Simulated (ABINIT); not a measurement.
**Beyond one shot: Diamond (Fd-3m, 2 atoms a cell)**

Aim: iterate the self-energy on Diamond (Fd-3m, 2 atoms a cell) and follow the gap from cycle to cycle.

Calculated with ABINIT 10.8.3; LDA and many-body steps on it, plane waves.

**Experimental background.**

- Gap 5.47 eV: experimental band gap used as input; bulk crystal (quoted in “Enhanced Electron Emission Performance and Air‐Surface Stability in ScO‐Terminated Diamond for Thermionic Energy Converters”, 2024, pmc:11600692).

- Gap 5.5 eV: band gap, experimental literature value; bulk crystal (quoted in “Fermi level pinning by defects can explain the large reported carbon 1s binding energy variations in diamond”, 2019, arxiv:1902.02958).

Most raw output is cut from this account.

### 1. The starting structure

Symmetry: Fd-3m, No. 227, cubic system. The conventional cell has a = 3.567 Å, b = 3.567 Å, c = 3.567 Å, α = 90.00°, β = 90.00°, γ = 90.00°. C has 4 C at 1.54 Å nearest.

Coordinates:

```cif
data_structure
_symmetry_space_group_name_H-M 'P 1'
_symmetry_Int_Tables_number 1
_cell_length_a 2.5221
_cell_length_b 2.5221
_cell_length_c 2.5221
_cell_angle_alpha 60.000
_cell_angle_beta 60.000
_cell_angle_gamma 60.000
_cell_volume 11.34
loop_
_atom_site_label
_atom_site_type_symbol
_atom_site_fract_x
_atom_site_fract_y
_atom_site_fract_z
_atom_site_occupancy
C1 C 0.00000 0.00000 0.00000 1
C2 C 0.25000 0.25000 0.25000 1
```

The cell and positions come from the Crystallography Open Database and are kept as given unless a step says otherwise.

### 2. Empty states on the mesh, 6×6×6 mesh, 66 bands

This step: ABINIT 10.8.3; DFT, LDA, plane waves, norm-conserving pseudopotentials.

The sums over transitions need many empty states on a uniform mesh; this step solves for them.

Input file run.abi:

```
acell 3*1.0 Angstrom
rprim 
  -0.000000000000 1.783370000000 1.783370000000
  1.783370000000 -0.000000000000 1.783370000000
  1.783370000000 1.783370000000 0.000000000000
ntypat 1
znucl 6
natom 2
typat 1 1
xred 
  0.000000000000 0.000000000000 -0.000000000000
  0.250000000000 0.250000000000 0.250000000000
pp_dirpath "pseudos"
pseudos "C.upf"
ecut 37
ngkpt 6 6 6
nshiftk 1
shiftk 0 0 0
kptopt 1
chksymbreak 0
irdden 1
istwfk *1
nband 66
prtvol 0
optdriver 6
gwr_task "HDIAGO"
paral_kgb 0
occopt 1
indata_prefix "in"
outdata_prefix "out"
tmpdata_prefix "tmp"
```

Command:

```
OMP_NUM_THREADS=1 mpirun -n 4 abinit run.abi > log
```

Elapsed: 4.5 s, on 4 MPI ranks of Arm Neoverse V1, shared host; peak memory 0.27 GiB; 18 s of CPU time.

Numbers from this step:

```
gap                                                           : 4.162 eV
k of the valence top                                          : 0, 0, 0
k of the conduction bottom                                    : 0.3333, 0.3333, 0
least direct gap                                              : 5.561 eV
k points computed                                             : 16
lowest point of the top converged band, above the valence top : 128.3098 eV
```

On this mesh the gap is 4.162 eV.

The density comes from a self-consistent run that is not shown.

### 3. Screening, 6×6×6 mesh, 58 bands, screening to 244.9 eV

The RPA dielectric matrix is built and inverted for each q.

This step: RPA screening on LDA, plane waves, norm-conserving pseudopotentials.

run.abi: that of step 2 with these lines changed.

```diff
@@ -20,10 +20,11 @@
 chksymbreak 0
-irdden 1
 istwfk *1
-nband 66
-prtvol 0
-optdriver 6
-gwr_task "HDIAGO"
-paral_kgb 0
 occopt 1
+irdwfk 1
+optdriver 3
+nband 58
+ecuteps 9
+inclvkb 2
+awtr 1
+symchi 1
 indata_prefix "in"
```

Run time: 10 s. Hardware: 4 MPI ranks; peak memory 0.43 GiB.

This step gave:

* ε∞ with local fields, on this mesh, along the program's q direction: 5.775
* the same without local fields: 6.226
* plasma frequency: 31.18 eV
* plane waves in the screening matrix: 113

Local fields lower ε∞ by 7 %. On a Γ-centred mesh this coarse the value itself is usually too large, while a short band sum pulls it down.

### 4. G0W0

The self-energy is evaluated for the states that the input lists, and the levels follow from it, in one-shot runs by the linearised quasiparticle equation.

This step: G0W0 on LDA, plane waves, norm-conserving pseudopotentials.

run.abi: that of step 3 with these lines changed.

```diff
@@ -23,8 +23,21 @@
 irdwfk 1
-optdriver 3
+optdriver 4
 nband 58
+gwcalctyp 0
+ecutsigx 37
+symsigma 1
+nkptgw 4
+kptgw 
+  0.0000000000 0.0000000000 0.0000000000
+  0.3333333333 0.3333333333 0.0000000000
+  0.5000000000 0.0000000000 0.0000000000
+  0.5000000000 0.5000000000 0.0000000000
+bdgw 
+  2 7
+  3 6
+  3 6
+  3 6
 ecuteps 9
-inclvkb 2
-awtr 1
-symchi 1
+irdscr 1
+ppmodel 1
 indata_prefix "in"
```

Wall time 6.9 s (4 MPI ranks); peak memory 0.49 GiB.

This step gave:

```
G0W0 gap on the mesh                         : 5.652 eV
starting gap on the mesh                     : 4.162 eV
k of the valence top                         : 0, 0, 0
k of the conduction bottom                   : 0.3333, 0.3333, 0
Z at the valence top                         : 0.83
Z at the conduction bottom                   : 0.84
least direct G0W0 gap on the computed points : 7.394 eV
```

The gap on the mesh goes from 4.16 eV to 5.65 eV, a correction of +1.49 eV.

### 5. evGW0, cycle 1

This step: evGW0 on LDA, plane waves, norm-conserving pseudopotentials.

run.abi: that of step 4 with these lines changed.

```diff
@@ -25,16 +25,40 @@
 nband 58
-gwcalctyp 0
+gwcalctyp 10
 ecutsigx 37
 symsigma 1
-nkptgw 4
+nkptgw 16
 kptgw 
   0.0000000000 0.0000000000 0.0000000000
+  0.1666666667 0.0000000000 0.0000000000
+  0.3333333333 0.0000000000 0.0000000000
+  0.5000000000 0.0000000000 0.0000000000
+  0.1666666667 0.1666666667 0.0000000000
+  0.3333333333 0.1666666667 0.0000000000
+  0.5000000000 0.1666666667 0.0000000000
+  -0.3333333333 0.1666666667 0.0000000000
+  -0.1666666667 0.1666666667 0.0000000000
   0.3333333333 0.3333333333 0.0000000000
-  0.5000000000 0.0000000000 0.0000000000
+  0.5000000000 0.3333333333 0.0000000000
+  -0.3333333333 0.3333333333 0.0000000000
   0.5000000000 0.5000000000 0.0000000000
+  0.5000000000 0.3333333333 0.1666666667
+  -0.3333333333 0.3333333333 0.1666666667
+  -0.3333333333 0.5000000000 0.1666666667
 bdgw 
-  2 7
-  3 6
-  3 6
-  3 6
+  1 8
+  1 8
+  1 8
+  1 8
+  1 8
+  1 8
+  1 8
+  1 8
+  1 8
+  1 8
+  1 8
+  1 8
+  1 8
+  1 8
+  1 8
+  1 8
 ecuteps 9
```

Wall time 1.7 min (4 MPI ranks); peak memory 0.7 GiB; 6.8 min of CPU time.

Numbers from this step:

- quasiparticle gap on the mesh: 5.947 eV
- gap of the density functional on the mesh: 4.162 eV
- k of the valence top: 0, 0, 0
- k of the conduction bottom: 0.3333, 0.3333, 0
- Z at the valence top: 0.83
- Z at the conduction bottom: 0.84
- least direct quasiparticle gap on the computed points: 7.767 eV

Against G0W0 in ABINIT (6×6×6 mesh, 58 bands, screening to 244.9 eV, Godby-Needs plasmon pole), the gap moves by +0.295 eV. This first cycle still uses the starting levels; it takes the full correction, at all points of the mesh, and its linearised value is 5.652 eV.

### 6. evGW0, cycle 2

The corrected levels of the last cycle go back in.

run.abi: that of step 5 with these lines changed.

```diff
@@ -66,2 +66,3 @@
 ppmodel 1
+irdqps 1
 indata_prefix "in"
```

Wall time 1.7 min (4 MPI ranks); peak memory 0.7 GiB; 6.8 min of CPU time.

This step gave:

```
quasiparticle gap on the mesh                         : 5.812 eV
gap of the density functional on the mesh             : 4.162 eV
k of the valence top                                  : 0, 0, 0
k of the conduction bottom                            : 0.3333, 0.3333, 0
least direct quasiparticle gap on the computed points : 7.572 eV
```

Against the cycle before, the gap moves by −0.135 eV.

### 7. evGW0, cycle 3

run.abi is that of step 6.

Wall time 1.7 min (4 MPI ranks); peak memory 0.7 GiB; 6.7 min of CPU time.

Numbers from this step:

| Item | Value |
| --- | --- |
| quasiparticle gap on the mesh | 5.822 eV |
| gap of the density functional on the mesh | 4.162 eV |
| k of the valence top | 0, 0, 0 |
| k of the conduction bottom | 0.3333, 0.3333, 0 |
| least direct quasiparticle gap on the computed points | 7.59 eV |

Against the cycle before, the gap moves by +0.010 eV.

### 8. Screening, 6×6×6 mesh, 58 bands, screening to 244.9 eV

This step: RPA screening on LDA, plane waves, norm-conserving pseudopotentials.

Input file run.abi:

```
acell 3*1.0 Angstrom
rprim 
  -0.000000000000 1.783370000000 1.783370000000
  1.783370000000 -0.000000000000 1.783370000000
  1.783370000000 1.783370000000 0.000000000000
ntypat 1
znucl 6
natom 2
typat 1 1
xred 
  0.000000000000 0.000000000000 -0.000000000000
  0.250000000000 0.250000000000 0.250000000000
pp_dirpath "pseudos"
pseudos "C.upf"
ecut 37
ngkpt 6 6 6
nshiftk 1
shiftk 0 0 0
kptopt 1
chksymbreak 0
istwfk *1
occopt 1
irdwfk 1
optdriver 3
nband 58
ecuteps 9
inclvkb 2
awtr 1
symchi 1
gwcalctyp 10
mbpt_sciss 2.182 eV
nqptdm 1
qptdm 
  0 0 0
indata_prefix "in"
outdata_prefix "out"
tmpdata_prefix "tmp"
```

Run time: 1.7 s. Hardware: 4 MPI ranks; peak memory 0.11 GiB.

Numbers from this step:

```
ε∞ with local fields, on this mesh, along the program's q direction : 5.010
the same without local fields                                       : 5.342
plasma frequency                                                    : 31.18 eV
plane waves in the screening matrix                                 : 113
```

This screening uses the functional's bands under a rigid shift, the mean opening of the cycle before.

### 9. Screening, 6×6×6 mesh, 58 bands, screening to 244.9 eV

This step: RPA screening on LDA from quasiparticle energies, plane waves, norm-conserving pseudopotentials.

run.abi: that of step 8 with these lines changed.

```diff
@@ -29,7 +29,21 @@
 symchi 1
+irdqps 1
 gwcalctyp 10
-mbpt_sciss 2.182 eV
-nqptdm 1
+nqptdm 15
 qptdm 
-  0 0 0
+  0.1666666667 0.0000000000 0.0000000000
+  0.3333333333 0.0000000000 0.0000000000
+  0.5000000000 0.0000000000 0.0000000000
+  0.1666666667 0.1666666667 0.0000000000
+  0.3333333333 0.1666666667 0.0000000000
+  0.5000000000 0.1666666667 0.0000000000
+  -0.3333333333 0.1666666667 0.0000000000
+  -0.1666666667 0.1666666667 0.0000000000
+  0.3333333333 0.3333333333 0.0000000000
+  0.5000000000 0.3333333333 0.0000000000
+  -0.3333333333 0.3333333333 0.0000000000
+  0.5000000000 0.5000000000 0.0000000000
+  0.5000000000 0.3333333333 0.1666666667
+  -0.3333333333 0.3333333333 0.1666666667
+  -0.3333333333 0.5000000000 0.1666666667
 indata_prefix "in"
```

Input file mrgscr.stdin:

```
2
merged
q0_SCR
out_SCR
1
```

Command:

```
OMP_NUM_THREADS=1 mpirun -n 4 abinit run.abi > log; mrgscr < mrgscr.stdin
```

Elapsed: 10 s, on 4 MPI ranks; peak memory 0.42 GiB; 40 s of CPU time.

This step gave:

| Item | Value |
| --- | --- |
| plasma frequency | 31.18 eV |
| plane waves in the screening matrix | 113 |

This screening reads the quasiparticle levels of the cycle before.

### 10. evGW, cycle 1

This step: evGW on LDA, plane waves, norm-conserving pseudopotentials.

run.abi: that of step 9 with these lines changed.

```diff
@@ -23,12 +23,10 @@
 irdwfk 1
-optdriver 3
+optdriver 4
 nband 58
-ecuteps 9
-inclvkb 2
-awtr 1
-symchi 1
-irdqps 1
 gwcalctyp 10
-nqptdm 15
-qptdm 
+ecutsigx 37
+symsigma 1
+nkptgw 16
+kptgw 
+  0.0000000000 0.0000000000 0.0000000000
   0.1666666667 0.0000000000 0.0000000000
@@ -48,2 +46,23 @@
   -0.3333333333 0.5000000000 0.1666666667
+bdgw 
+  1 8
+  1 8
+  1 8
+  1 8
+  1 8
+  1 8
+  1 8
+  1 8
+  1 8
+  1 8
+  1 8
+  1 8
+  1 8
+  1 8
+  1 8
+  1 8
+ecuteps 9
+irdscr 1
+ppmodel 1
+irdqps 1
 indata_prefix "in"
```

Command:

```
OMP_NUM_THREADS=1 mpirun -n 4 abinit run.abi > log
```

The job ended after 1.7 min (4 MPI ranks; peak memory 0.7 GiB; 6.8 min of CPU time).

Numbers from this step:

```
quasiparticle gap on the mesh                         : 6.063 eV
gap of the density functional on the mesh             : 4.162 eV
k of the valence top                                  : 0, 0, 0
k of the conduction bottom                            : 0.3333, 0.3333, 0
least direct quasiparticle gap on the computed points : 7.841 eV
```

Against G0W0 in ABINIT (6×6×6 mesh, 58 bands, screening to 244.9 eV, Godby-Needs plasmon pole), the gap moves by +0.411 eV.

### 11. Screening, 6×6×6 mesh, 58 bands, screening to 244.9 eV

This step: RPA screening on LDA, plane waves, norm-conserving pseudopotentials.

Input file run.abi:

```
acell 3*1.0 Angstrom
rprim 
  -0.000000000000 1.783370000000 1.783370000000
  1.783370000000 -0.000000000000 1.783370000000
  1.783370000000 1.783370000000 0.000000000000
ntypat 1
znucl 6
natom 2
typat 1 1
xred 
  0.000000000000 0.000000000000 -0.000000000000
  0.250000000000 0.250000000000 0.250000000000
pp_dirpath "pseudos"
pseudos "C.upf"
ecut 37
ngkpt 6 6 6
nshiftk 1
shiftk 0 0 0
kptopt 1
chksymbreak 0
istwfk *1
occopt 1
irdwfk 1
optdriver 3
nband 58
ecuteps 9
inclvkb 2
awtr 1
symchi 1
gwcalctyp 10
mbpt_sciss 2.514 eV
nqptdm 1
qptdm 
  0 0 0
indata_prefix "in"
outdata_prefix "out"
tmpdata_prefix "tmp"
```

Elapsed: 1.7 s, on 4 MPI ranks; peak memory 0.11 GiB.

Numbers from this step:

* ε∞ with local fields, on this mesh, along the program's q direction: 4.916
* the same without local fields: 5.235
* plasma frequency: 31.18 eV
* plane waves in the screening matrix: 113

This screening uses the functional's bands under a rigid shift, the mean opening of the cycle before.

### 12. Screening, 6×6×6 mesh, 58 bands, screening to 244.9 eV

This step: RPA screening on LDA from quasiparticle energies, plane waves, norm-conserving pseudopotentials.

run.abi: that of step 11 with these lines changed.

```diff
@@ -29,7 +29,21 @@
 symchi 1
+irdqps 1
 gwcalctyp 10
-mbpt_sciss 2.514 eV
-nqptdm 1
+nqptdm 15
 qptdm 
-  0 0 0
+  0.1666666667 0.0000000000 0.0000000000
+  0.3333333333 0.0000000000 0.0000000000
+  0.5000000000 0.0000000000 0.0000000000
+  0.1666666667 0.1666666667 0.0000000000
+  0.3333333333 0.1666666667 0.0000000000
+  0.5000000000 0.1666666667 0.0000000000
+  -0.3333333333 0.1666666667 0.0000000000
+  -0.1666666667 0.1666666667 0.0000000000
+  0.3333333333 0.3333333333 0.0000000000
+  0.5000000000 0.3333333333 0.0000000000
+  -0.3333333333 0.3333333333 0.0000000000
+  0.5000000000 0.5000000000 0.0000000000
+  0.5000000000 0.3333333333 0.1666666667
+  -0.3333333333 0.3333333333 0.1666666667
+  -0.3333333333 0.5000000000 0.1666666667
 indata_prefix "in"
```

mrgscr.stdin is that of step 9.

Command:

```
OMP_NUM_THREADS=1 mpirun -n 4 abinit run.abi > log; mrgscr < mrgscr.stdin
```

Run time: 9.9 s. Hardware: 4 MPI ranks; peak memory 0.42 GiB; 39 s of CPU time.

Numbers from this step:

```yaml
plasma_frequency: 31.18 eV
plane_waves_in_the_screening_matrix: 113
```

This screening reads the quasiparticle levels of the cycle before.

### 13. evGW, cycle 2

This step: evGW on LDA, plane waves, norm-conserving pseudopotentials.

run.abi: that of step 12 with these lines changed.

```diff
@@ -23,12 +23,10 @@
 irdwfk 1
-optdriver 3
+optdriver 4
 nband 58
-ecuteps 9
-inclvkb 2
-awtr 1
-symchi 1
-irdqps 1
 gwcalctyp 10
-nqptdm 15
-qptdm 
+ecutsigx 37
+symsigma 1
+nkptgw 16
+kptgw 
+  0.0000000000 0.0000000000 0.0000000000
   0.1666666667 0.0000000000 0.0000000000
@@ -48,2 +46,23 @@
   -0.3333333333 0.5000000000 0.1666666667
+bdgw 
+  1 8
+  1 8
+  1 8
+  1 8
+  1 8
+  1 8
+  1 8
+  1 8
+  1 8
+  1 8
+  1 8
+  1 8
+  1 8
+  1 8
+  1 8
+  1 8
+ecuteps 9
+irdscr 1
+ppmodel 1
+irdqps 1
 indata_prefix "in"
```

Command:

```
OMP_NUM_THREADS=1 mpirun -n 4 abinit run.abi > log
```

Elapsed: 1.7 min, on 4 MPI ranks; peak memory 0.7 GiB.

Numbers from this step:

| Quantity | Value |
| --- | --- |
| quasiparticle gap on the mesh | 6.083 eV |
| gap of the density functional on the mesh | 4.162 eV |
| k of the valence top | 0, 0, 0 |
| k of the conduction bottom | 0.3333, 0.3333, 0 |
| least direct quasiparticle gap on the computed points | 7.862 eV |

Against the cycle before, the gap moves by +0.020 eV.

(Continued in part 2 of 2.)

[Paths, hosts, dates, memory and timing lines, banners, echoed tables and standing remarks are left out of the program output.]

[Logs are printed without paths, hosts, clocks, repeated set-up lines and the standing remarks that a program may print on its own settings, such as how far it seeks lower states.]

[Runs of the session that timed out or met a known fault of the program may be left out.]

[Hosts, paths, dates, database ids (printed as entryN), source tags and the programs' standing remarks are cut or masked in the printed files.]

[G0W0 gaps are taken among the corrected bands and points alone; a level outside them can change the order at an edge.]

[Where the unnamed code stands beside ABINIT at settings called matched, ABINIT's density can come from a denser mesh and the files from another edition; pairs whose starting gaps differed by over 0.03 eV were left out, so agreement reads better than it is.]
